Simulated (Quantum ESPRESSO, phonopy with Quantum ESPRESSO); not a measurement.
# BaO (Fm-3m): a volume series of phonon spectra, part 6 of 9

Aim: how the vibrations of BaO shift with volume, and the expansion that follows.

Quantum ESPRESSO 7.5; DFT LDA, scalar-relativistic, plane waves, GBRV ultrasoft pseudopotentials.

So far. Step 5 (Zone-centre response): The Born charges sum to zero within 0.0015 e; the rest is removed before use. Acoustic frequencies in this log differ from zero by the error of the sum rule, which ph.x does not impose. Step 6 (A displaced supercell): At this level the gap is 1.73 eV on the k-mesh of the self-consistent run, which can miss the band edges.

The database entry behind the starting cell differs from later determinations by our own check (about 0.7 % short), so it need not match the best structure at ambient conditions.

## (8) Lattice dynamics at this volume, V/V0 1

This step: DFT LDA, scalar-relativistic, plane waves, GBRV ultrasoft pseudopotentials (phonopy with Quantum ESPRESSO 4.10.0 / 7.5).

It took 82 s on 8 threads of Arm Neoverse V1, shared host.

This step gave:

| Property | Result |
| --- | --- |
| point group | m-3m |
| highest frequency | 406 cm⁻¹ |
| Debye temperature from the second moment | 343 K |
| lowest frequency on the path | 0 cm⁻¹ |
| zero-point energy | 0.0605 eV/cell |
| Γ frequencies | 0, 0, 0, 105.0, 105.0, 105.0 cm⁻¹ (negative: imaginary) |

Phonopy, LO-TO term from ph.x's tensors. The phonon branches at the labelled points (cm⁻¹):

| point | branch 1 | branch 2 | branch 3 | branch 4 | branch 5 | branch 6 |
| --- | --- | --- | --- | --- | --- | --- |
| Γ | 0 | 0 | 0 | 105 | 105 | 406 |
| halfway | 65 | 65 | 108 | 179 | 179 | 338 |
| X | 75 | 75 | 132 | 132 | 137 | 168 |
| halfway | 76 | 93 | 136 | 141 | 163 | 177 |
| U | 73 | 115 | 128 | 162 | 201 | 230 |
| jump to K | 73 | 116 | 128 | 162 | 201 | 230 |
| halfway | 51 | 76 | 119 | 172 | 213 | 376 |
| Γ | 0 | 0 | 0 | 105 | 105 | 406 |
| halfway | 51 | 51 | 114 | 177 | 177 | 399 |
| L | 65 | 65 | 164 | 230 | 230 | 391 |
| halfway | 72 | 93 | 145 | 197 | 216 | 320 |
| W | 95 | 116 | 116 | 194 | 194 | 203 |
| halfway | 89 | 93 | 134 | 162 | 170 | 183 |
| X | 75 | 75 | 132 | 132 | 137 | 168 |

The phonon branches as a text plot (rows in cm⁻¹):

```
    398 |****                    *****************
    381 |                       *                 **
    364 |    *                                      *
    347 |     **              **                     *
    330 |
    313 |                   **                        *
    296 |       **
    279 |                  *                           *
    262 |                                               *
    245 |         *
    228 |                 * ****                ******   *
    211 |                * *    *              *     ***
    195 |          **    **      **          **       *******
    178 |     ****    ***  ******           *           **  ****
    161 |    *    *  * * **      **        *    ******       ** *
    144 |  **      ******          **          *      **      ***
    127 |       ***  ** *********  ***   **  **         ** ***  *
    110 |**   **         *****       ****   *          ******
     93 |    *         **     ** **        *          *  ******
     76 |       ************    *  **               *****      **
     59 |  *****            **** **      ** *********
     42 |  **                   ******     *
     25 | *                          *  ***
      8 |*                            **
         Γ           X  U|K            Γ         L        W     X
```

Harmonic. Thermo, by row:

| T (K) | F_vib (meV/atom) | S (J/mol-atom/K) | C_V (J/mol-atom/K) |
| --- | --- | --- | --- |
| 0 | 30.25 | 0 | 0 |
| 50 | 29.56 | 4.381 | 8.362 |
| 100 | 25.06 | 12.94 | 16.3 |
| 150 | 16.37 | 20.34 | 20.01 |
| 200 | 4.21 | 26.38 | 21.84 |
| 250 | -10.79 | 31.37 | 22.84 |
| 300 | -28.17 | 35.59 | 23.43 |
| 350 | -47.58 | 39.23 | 23.81 |
| 400 | -68.76 | 42.43 | 24.06 |
| 450 | -91.5 | 45.27 | 24.24 |
| 500 | -115.6 | 47.84 | 24.37 |
| 550 | -141 | 50.16 | 24.46 |
| 600 | -167.6 | 52.3 | 24.54 |
| 650 | -195.2 | 54.26 | 24.6 |
| 700 | -223.8 | 56.09 | 24.64 |
| 750 | -253.3 | 57.79 | 24.68 |
| 800 | -283.7 | 59.38 | 24.71 |
| 850 | -314.8 | 60.88 | 24.74 |
| 900 | -346.8 | 62.3 | 24.76 |
| 950 | -379.4 | 63.63 | 24.78 |
| 1000 | -412.7 | 64.91 | 24.79 |

The modes has structure finer than the step of the table below, so its rows give means over 10 cm⁻¹, whole bins alone (the curve runs from -10 to 428 cm⁻¹). Peaks (cm⁻¹: height): Ba 72.6: 0.0521, 133.2: 0.0452; O 177.2: 0.0381, 204.7: 0.0315, 218.5: 0.0282, 375.4: 0.00787.

Phonopy on the run's constants, 17x17x17 mesh, Gaussian sigma 3.1 cm⁻¹. Table of modes by wavenumber; means over each step; values in 1/cm⁻¹/cell:

| wavenumber (cm⁻¹) | Ba | O |
| --- | --- | --- |
| 0 | 4.6e-5 | 5.5e-6 |
| 10 | 8.2e-5 | 7.6e-6 |
| 20 | 6.0e-4 | 4.6e-5 |
| 30 | 0.00205 | 9.8e-5 |
| 40 | 0.00509 | 1.0e-4 |
| 50 | 0.0132 | 1.5e-4 |
| 60 | 0.0305 | 2.4e-4 |
| 70 | 0.0497 | 7.9e-4 |
| 80 | 0.0419 | 0.00121 |
| 90 | 0.0268 | 5.7e-4 |
| 100 | 0.0202 | 4.6e-4 |
| 110 | 0.0158 | 8.5e-4 |
| 120 | 0.0133 | 0.00111 |
| 130 | 0.0350 | 0.00284 |
| 140 | 0.0256 | 0.00440 |
| 150 | 0.0108 | 0.00774 |
| 160 | 0.00423 | 0.0123 |
| 170 | 6.9e-4 | 0.0247 |
| 180 | 5.1e-4 | 0.0361 |
| 190 | 3.7e-4 | 0.0322 |
| 200 | 2.4e-4 | 0.0259 |
| 210 | 2.3e-4 | 0.0257 |
| 220 | 2.3e-4 | 0.0261 |
| 230 | 9.7e-5 | 0.0118 |
| 240 | 4.7e-5 | 0.00350 |
| 250 | 5.1e-5 | 0.00293 |
| 260 | 4.3e-5 | 0.00384 |
| 270 | 6.7e-5 | 0.00408 |
| 280 | 5.7e-5 | 0.00337 |
| 290 | 8.1e-5 | 0.00455 |
| 300 | 8.1e-5 | 0.00468 |
| 310 | 1.1e-4 | 0.00451 |
| 320 | 9.9e-5 | 0.00467 |
| 330 | 1.4e-4 | 0.00598 |
| 340 | 1.4e-4 | 0.00477 |
| 350 | 1.8e-4 | 0.00638 |
| 360 | 2.0e-4 | 0.00602 |
| 370 | 2.4e-4 | 0.00677 |
| 380 | 3.1e-4 | 0.00720 |
| 390 | 3.8e-4 | 0.00711 |
| 400 | 3.2e-4 | 0.00385 |
| 410 | 5.0e-5 | 4.6e-4 |
| 420 | 0 | 8.5e-7 |

No LO-TO term. The modes at Γ (shares of kinetic energy by element, %):

| mode | frequency (cm⁻¹) | symmetry | Ba % | O % |
| --- | --- | --- | --- | --- |
| 1 | 0.0 | T1u | 90 | 10 |
| 2 | 0.0 | T1u | 90 | 10 |
| 3 | 0.0 | T1u | 90 | 10 |
| 4 | 105.0 | T1u | 10 | 90 |
| 5 | 105.0 | T1u | 10 | 90 |
| 6 | 105.0 | T1u | 10 | 90 |

Displacements in mode 5 (105.0 cm⁻¹), the largest set to 1:
```
Ba1 -0.01 -0.12  0.05
O2   0.05  1.00 -0.43
```

No mode is imaginary beyond numerical noise along the path.

The time given is that of the 2 pw.x runs on displaced cells behind this step.

## (9) Ground state at this cell, V/V0 1.015

A tight ground state at this cell gives the energy of this member; its pressure is the stress at this cutoff, which can carry an offset from the finite basis.

This step: DFT LDA, scalar-relativistic, plane waves, GBRV ultrasoft pseudopotentials (Quantum ESPRESSO 7.5).

System of this step: BaO. Symmetry: Fm-3m, No. 225, cubic system. The conventional cell has a = 5.485 Å, b = 5.485 Å, c = 5.485 Å, α = 90.00°, β = 90.00°, γ = 90.00°. Nearest to Ba lie 6 O at 2.74 Å. Nearest to O lie 6 Ba at 2.74 Å. Farther neighbours and most contacts between anions are not listed.

The input, scf.in:

```
&CONTROL
  calculation = 'scf'
  prefix      = 'x'
  outdir      = './tmp'
  pseudo_dir  = './pseudo'
  tprnfor     = .true.
  tstress     = .true.
/
&SYSTEM
  ibrav       = 0
  nat         = 2
  ntyp        = 2
  ecutwfc     = 45.0
  ecutrho     = 270.0
  occupations = 'fixed'
  nbnd        = 10
/
&ELECTRONS
  conv_thr         = 1.0d-12
  mixing_beta      = 0.7
  electron_maxstep = 100
/
ATOMIC_SPECIES
 Ba    137.3270  Ba.upf
 O      15.9990  O.upf
CELL_PARAMETERS angstrom
     0.000000000    2.742735176    2.742735176
     2.742735176    0.000000000    2.742735176
     2.742735176    2.742735176    0.000000000
ATOMIC_POSITIONS crystal
 Ba     0.000000000   0.000000000   0.000000000
 O      0.500000000   0.500000000   0.500000000
K_POINTS automatic
 8 8 8 0 0 0
```

Command:

```bash
$ OMP_NUM_THREADS=1 mpirun -n 8 pw.x -nk 8 -in scf.in > scf.out
```

The log of the run:

```text
[banner, memory and clock lines left out]
Program PWSCF v.7.5

     Message from routine setup:
     using ibrav=0 with symmetry is DISCOURAGED, use correct ibrav instead

     G-vector sticks info

     bravais-lattice index     =            0
     lattice parameter (alat)  =       7.3299  a.u.
     unit-cell volume          =     278.4699 (a.u.)^3
     number of atoms/cell      =            2
     number of atomic types    =            2
     number of electrons       =        16.00
[...]
Total force =     0.000000     Total SCF correction =     0.000000

     Computing stress (Cartesian axis) and pressure

     negative rho (up, down):  8.897E-02 0.000E+00
          total   stress  (Ry/bohr**3)                   (kbar)     P=      -12.31
  -0.00008370   0.00000000   0.00000000          -12.31        0.00        0.00
   0.00000000  -0.00008370   0.00000000            0.00      -12.31        0.00
   0.00000000   0.00000000  -0.00008370            0.00        0.00      -12.31

     XML data file, charge density, pseudopotentials, collected wavefunctions
[key lines of the parts left out:]
!    total energy              =    -102.87291964 Ry
convergence has been achieved in  17 iterations
```

It took 3.1 s on 8 MPI ranks.

At this level the gap is 1.79 eV on the k-mesh of the self-consistent run, which can miss the band edges.

## (10) Zone-centre response

In a polar crystal the Born charges and ε∞ give the long-range dipole term that a finite supercell misses. They are those of this k-mesh and were not tested on a denser one; where the gap is small they converge slowly, and the LO modes with them.

The input, ph.in:

```
phonons
&INPUTPH
  prefix = 'x'
  outdir = './tmp'
  fildyn = 'x.dyn'
  tr2_ph = 1.0d-18
  epsil  = .true.
/
0.000000000 0.000000000 0.000000000
```

scf.in is that of step 9.

Command:

```bash
$ OMP_NUM_THREADS=1 mpirun -n 8 ph.x -nk 8 -in ph.in > ph.out
```

The log of the run:

```text
[banner, memory and clock lines left out]
Program PHONON v.7.5

     ./tmp/x.save/

     IMPORTANT: XC functional enforced from input :
     Exchange-correlation= PZ
                           (   1   1   0   0   0   0   0)
     Any further DFT definition will be discarded
     Please, verify this is what you really want

     G-vector sticks info

     Check: negative core charge=   -0.000002

     negative rho (up, down):  8.897E-02 0.000E+00
     Reading collected, re-writing distributed wavefunctions in ./tmp/

     Number and degeneracy of irreps per q-point
[...]
freq (    1) =      -0.179647 [THz] =      -5.992374 [cm-1]
     freq (    2) =      -0.179647 [THz] =      -5.992374 [cm-1]
     freq (    3) =      -0.179647 [THz] =      -5.992374 [cm-1]
     freq (    4) =       2.867807 [THz] =      95.659735 [cm-1]
     freq (    5) =       2.867807 [THz] =      95.659735 [cm-1]
     freq (    6) =       2.867807 [THz] =      95.659735 [cm-1]
 **************************************************************************

     Mode symmetry, O_h (m-3m)  point group:

     freq (   1-   3) =         -6.0  [cm-1]   --> T_1u G_15  G_4- I
     freq (   4-   6) =         95.7  [cm-1]   --> T_1u G_15  G_4- I
```

Run time: 35 s. Hardware: 8 MPI ranks.

The Born charges sum to zero within 0.0015 e; the rest is removed before use. Acoustic frequencies in this log differ from zero by the error of the sum rule, which ph.x does not impose.

## (11) A displaced supercell

One atom (for the harmonic constants) or a pair of atoms (for the cubic ones) is moved by a few hundredths of an ångström; the forces on all atoms give a column of force constants. The threshold is tight because the forces are small.

System of this step: BaO. Symmetry: Imm2, No. 44, orthorhombic system. Conventional cell: a = 7.758 Å, b = 10.971 Å, c = 7.758 Å, α = 90.00°, β = 90.00°, γ = 90.00°. Nearest to Ba lie 6 O at 2.73 to 2.76 Å. Nearest to Ba lie 6 O at 2.74 Å. Ba has 6 O at 2.74 Å nearest. O has 6 Ba at 2.74 Å nearest. Farther neighbours and most contacts between anions are not listed.

The input, disp-00001.in:

```
&CONTROL
  calculation = 'scf'
  prefix      = 'x'
  outdir      = './tmp'
  pseudo_dir  = './pseudo'
  tprnfor     = .true.
  disk_io     = 'none'
/
&SYSTEM
  ibrav       = 0
  nat         = 16
  ntyp        = 2
  ecutwfc     = 45.0
  ecutrho     = 270.0
  occupations = 'fixed'
  nbnd        = 66
/
&ELECTRONS
  conv_thr         = 1.0d-11
  mixing_beta      = 0.7
  electron_maxstep = 100
/
ATOMIC_SPECIES
 Ba    137.3270  Ba.upf
 O      15.9990  O.upf
CELL_PARAMETERS angstrom
     0.000000000    5.485470353    5.485470353
     5.485470353    0.000000000    5.485470353
     5.485470353    5.485470353    0.000000000
ATOMIC_POSITIONS crystal
 Ba     0.002578108   0.000000000   0.000000000
 Ba     0.500000000   0.000000000   0.000000000
 Ba     0.000000000   0.500000000   0.000000000
 Ba     0.500000000   0.500000000   0.000000000
 Ba     0.000000000   0.000000000   0.500000000
 Ba     0.500000000   0.000000000   0.500000000
 Ba     0.000000000   0.500000000   0.500000000
 Ba     0.500000000   0.500000000   0.500000000
 O      0.250000000   0.250000000   0.250000000
 O      0.750000000   0.250000000   0.250000000
 O      0.250000000   0.750000000   0.250000000
 O      0.750000000   0.750000000   0.250000000
 O      0.250000000   0.250000000   0.750000000
 O      0.750000000   0.250000000   0.750000000
 O      0.250000000   0.750000000   0.750000000
 O      0.750000000   0.750000000   0.750000000
K_POINTS automatic
 3 3 3 0 0 0
```

Command:

```bash
$ OMP_NUM_THREADS=1 mpirun -n 4 pw.x -nk 4 -in disp-00001.in > disp-00001.out
```

The log of the run:

```text
[banner, memory and clock lines left out]
Program PWSCF v.7.5

     Message from routine setup:
     using ibrav=0 with symmetry is DISCOURAGED, use correct ibrav instead

     G-vector sticks info

     bravais-lattice index     =            0
     lattice parameter (alat)  =      14.6598  a.u.
     unit-cell volume          =    2227.7590 (a.u.)^3
     number of atoms/cell      =           16
     number of atomic types    =            2
     number of electrons       =       128.00
[...]
atom    1 type  1   force =    -0.00000000   -0.00276105   -0.00276105
     atom    2 type  1   force =     0.00000000    0.00164749    0.00164749
     atom    3 type  1   force =     0.00102426   -0.00017493    0.00062304
[...]
atom   15 type  2   force =    -0.00000249    0.00008982    0.00008982
     atom   16 type  2   force =     0.00000482   -0.00009727   -0.00009727

     Total force =     0.005219     Total SCF correction =     0.000000
     Message from routine punch:
     Nothing written, as per user request (disk_io='none')
[key lines of the parts left out:]
!    total energy              =    -822.98322634 Ry
convergence has been achieved in  19 iterations
```

Run time: 96 s. Hardware: 4 MPI ranks; 6.4 min of CPU time.

## (12) Phonons, V/V0 1.015

This step: DFT LDA, scalar-relativistic, plane waves, GBRV ultrasoft pseudopotentials (phonopy with Quantum ESPRESSO 4.10.0 / 7.5).

Wall time 97 s (8 threads); 13 min of CPU time.

Phonopy, LO-TO term from ph.x's tensors. The phonon branches at the labelled points (cm⁻¹):

| point | branch 1 | branch 2 | branch 3 | branch 4 | branch 5 | branch 6 |
| --- | --- | --- | --- | --- | --- | --- |
| Γ | 0 | 0 | 0 | 96 | 96 | 399 |
| halfway | 65 | 65 | 104 | 172 | 172 | 334 |
| X | 79 | 79 | 124 | 124 | 130 | 172 |
| halfway | 78 | 93 | 130 | 133 | 157 | 179 |
| U | 73 | 113 | 125 | 154 | 198 | 225 |
| jump to K | 73 | 113 | 125 | 154 | 198 | 225 |
| halfway | 48 | 76 | 117 | 165 | 206 | 369 |
| Γ | 0 | 0 | 0 | 96 | 96 | 399 |
| halfway | 48 | 48 | 112 | 170 | 170 | 392 |
| L | 62 | 62 | 161 | 222 | 222 | 384 |
| halfway | 70 | 91 | 142 | 190 | 210 | 315 |
| W | 92 | 115 | 115 | 190 | 190 | 197 |
| halfway | 88 | 93 | 129 | 155 | 163 | 183 |
| X | 79 | 79 | 124 | 124 | 130 | 172 |

The phonon branches as a text plot (rows in cm⁻¹):

```
    391 |****                    *****************
    374 |    *                  *                 **
    358 |                                           *
    341 |     **              **                     *
    324 |
    308 |                   **                        *
    291 |       **
    274 |                  *                           *
    258 |
    241 |         *                                     *
    225 |                 * ****                *****    *
    208 |                * *    *              *    ****
    191 |          **    **                  **       * ******
    175 |     ****   ****  ***** **         *          ***  * ***
    158 |    *    *    *  *     *               *****        *
    141 |  **          ***       ****      *   *     ***      **
    125 |       *****************  **    **  **         ** ******
    108 | *   **         *****       *  *   *          ******
     91 |*   *        ***     ** **   **   *          *  *******
     75 |       ************    *  **               *****      **
     58 |  *****            **** **      **  *********
     42 |  **                   ******     **
     25 | *                        ***  ***
      8 |*                            **
         Γ           X  U|K            Γ         L        W     X
```

No mode is imaginary beyond numerical noise along the path. The highest zone-centre mode (no LO–TO term) moved by -8.9 % for a volume change of +1.5 %.

The time given is that of the 2 pw.x runs on displaced cells behind this step.

## (13) Self-consistent run, V/V0 0.985

A tight ground state at this cell gives the energy of this member; its pressure is the stress at this cutoff, which can carry an offset from the finite basis.

This step: DFT LDA, scalar-relativistic, plane waves, GBRV ultrasoft pseudopotentials (Quantum ESPRESSO 7.5).

System of this step: BaO. It takes space group Fm-3m (No. 225, cubic). The conventional cell has a = 5.431 Å, b = 5.431 Å, c = 5.431 Å, α = 90.00°, β = 90.00°, γ = 90.00°. Nearest to Ba lie 6 O at 2.72 Å. O has 6 Ba at 2.72 Å nearest. Farther neighbours and most contacts between anions are not listed.

Edit scf.in of step 10 so:

```diff
@@ -26,5 +26,5 @@
 CELL_PARAMETERS angstrom
-     0.000000000    2.742735176    2.742735176
-     2.742735176    0.000000000    2.742735176
-     2.742735176    2.742735176    0.000000000
+     0.000000000    2.715442468    2.715442468
+     2.715442468    0.000000000    2.715442468
+     2.715442468    2.715442468    0.000000000
 ATOMIC_POSITIONS crystal
```

Command:

```bash
$ OMP_NUM_THREADS=1 mpirun -n 8 pw.x -nk 8 -in scf.in > scf.out
```

The log of the run:

```text
[banner, memory and clock lines left out]
Program PWSCF v.7.5

     Message from routine setup:
     using ibrav=0 with symmetry is DISCOURAGED, use correct ibrav instead

     G-vector sticks info

     bravais-lattice index     =            0
     lattice parameter (alat)  =       7.2570  a.u.
     unit-cell volume          =     270.2392 (a.u.)^3
     number of atoms/cell      =            2
     number of atomic types    =            2
     number of electrons       =        16.00
[...]
Total force =     0.000000     Total SCF correction =     0.000000

     Computing stress (Cartesian axis) and pressure

     negative rho (up, down):  8.852E-02 0.000E+00
          total   stress  (Ry/bohr**3)                   (kbar)     P=       13.57
   0.00009226  -0.00000000   0.00000000           13.57       -0.00        0.00
   0.00000000   0.00009226   0.00000000            0.00       13.57        0.00
   0.00000000   0.00000000   0.00009226            0.00        0.00       13.57

     XML data file, charge density, pseudopotentials, collected wavefunctions
[key lines of the parts left out:]
!    total energy              =    -102.87285635 Ry
convergence has been achieved in  21 iterations
```

Elapsed: 3.5 s, on 8 MPI ranks; 27 s of CPU time.

The run ends at a pressure of 1.36 GPa.

## (14) Born charges and dielectric tensor

In a polar crystal the Born charges and ε∞ give the long-range dipole term that a finite supercell misses. They are those of this k-mesh and were not tested on a denser one; where the gap is small they converge slowly, and the LO modes with them.

ph.in is that of step 10.

scf.in is that of step 13.

Command:

```bash
$ OMP_NUM_THREADS=1 mpirun -n 8 ph.x -nk 8 -in ph.in > ph.out
```

The log of the run:

```text
[banner, memory and clock lines left out]
Program PHONON v.7.5

     ./tmp/x.save/

     IMPORTANT: XC functional enforced from input :
     Exchange-correlation= PZ
                           (   1   1   0   0   0   0   0)
     Any further DFT definition will be discarded
     Please, verify this is what you really want

     G-vector sticks info

     Check: negative core charge=   -0.000002

     negative rho (up, down):  8.852E-02 0.000E+00
     Reading collected, re-writing distributed wavefunctions in ./tmp/

     Number and degeneracy of irreps per q-point
[...]
freq (    1) =      -0.182575 [THz] =      -6.090052 [cm-1]
     freq (    2) =      -0.182575 [THz] =      -6.090052 [cm-1]
     freq (    3) =      -0.182575 [THz] =      -6.090052 [cm-1]
     freq (    4) =       3.398078 [THz] =     113.347675 [cm-1]
     freq (    5) =       3.398078 [THz] =     113.347675 [cm-1]
     freq (    6) =       3.398078 [THz] =     113.347675 [cm-1]
 **************************************************************************

     Mode symmetry, O_h (m-3m)  point group:

     freq (   1-   3) =         -6.1  [cm-1]   --> T_1u G_15  G_4- I
     freq (   4-   6) =        113.3  [cm-1]   --> T_1u G_15  G_4- I
```

Run time: 36 s. Hardware: 8 MPI ranks.

The Born charges sum to zero within 0.0015 e; the rest is removed before use. Acoustic frequencies in this log differ from zero by the error of the sum rule, which ph.x does not impose.

[end of part 6 of 9]

[Logs are printed without paths, hosts, clocks, repeated set-up lines and the standing remarks that a program may print on its own settings, such as how far it seeks lower states.]

[Hosts, paths, dates, database ids (printed as entryN), source tags and the programs' standing remarks are cut or masked in the printed files.]

[A step with changed settings may run another functional than the one named; its input shows which.]

[Of the runs on displaced cells, only some may be shown.]
